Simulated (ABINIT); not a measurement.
An input for ABINIT 10.8.3 (BAs (P6_3mc)):

```
acell 3*1.0 Angstrom
rprim 
  3.390934005812 -0.000000000003 0.000000000000
  -1.695467002904 2.936634991591 0.000000000000
  0.000000000000 0.000000000000 5.609546000000
ntypat 2
znucl 5 33
natom 4
typat 1 1 2 2
xred 
  0.333333333333 0.666666666667 0.374676000000
  0.666666666667 0.333333333333 0.874676000000
  0.333333333333 0.666666666667 0.000323000000
  0.666666666667 0.333333333333 0.500323000000
pp_dirpath "pseudos"
pseudos "B.upf, As.upf"
ecut 44
ngkpt 3 3 2
nshiftk 1
shiftk 0 0 0
kptopt 1
chksymbreak 0
istwfk *1
occopt 1
irdwfk 1
optdriver 4
nband 94
gwcalctyp 10
ecutsigx 44
symsigma 1
nkptgw 6
kptgw 
  0.0000000000 0.0000000000 0.0000000000
  0.3333333333 0.0000000000 0.0000000000
  0.3333333333 0.3333333333 0.0000000000
  0.0000000000 0.0000000000 0.5000000000
  0.3333333333 0.0000000000 0.5000000000
  0.3333333333 0.3333333333 0.5000000000
bdgw 
  21 34
  21 34
  21 34
  21 34
  21 34
  21 34
ecuteps 4.8
irdscr 1
ppmodel 1
irdqps 1
indata_prefix "in"
outdata_prefix "out"
tmpdata_prefix "tmp"
```

```sh
OMP_NUM_THREADS=1 mpirun -n 4 abinit run.abi > log
```

**Question.** How long will it take on 4 MPI ranks of Arm Neoverse V1, shared host, and how much memory?

It took 45 s; on shared hardware allow 23 s to 91 s. Peak host memory was 1.1 GiB.

[Paths, hosts, dates, memory and timing lines, banners, echoed tables and standing remarks are left out of the program output.]

[Logs are printed without paths, hosts, clocks, repeated set-up lines and the standing remarks that a program may print on its own settings, such as how far it seeks lower states.]

[Runs of the session that timed out or met a known fault of the program may be left out.]

[Hosts, paths, dates, database ids (printed as entryN), source tags and the programs' standing remarks are cut or masked in the printed files.]

[G0W0 gaps are taken among the corrected bands and points alone; a level outside them can change the order at an edge.]

[Where the unnamed code stands beside ABINIT at settings called matched, ABINIT's density can come from a denser mesh and the files from another edition; pairs whose starting gaps differed by over 0.03 eV were left out, so agreement reads better than it is.]
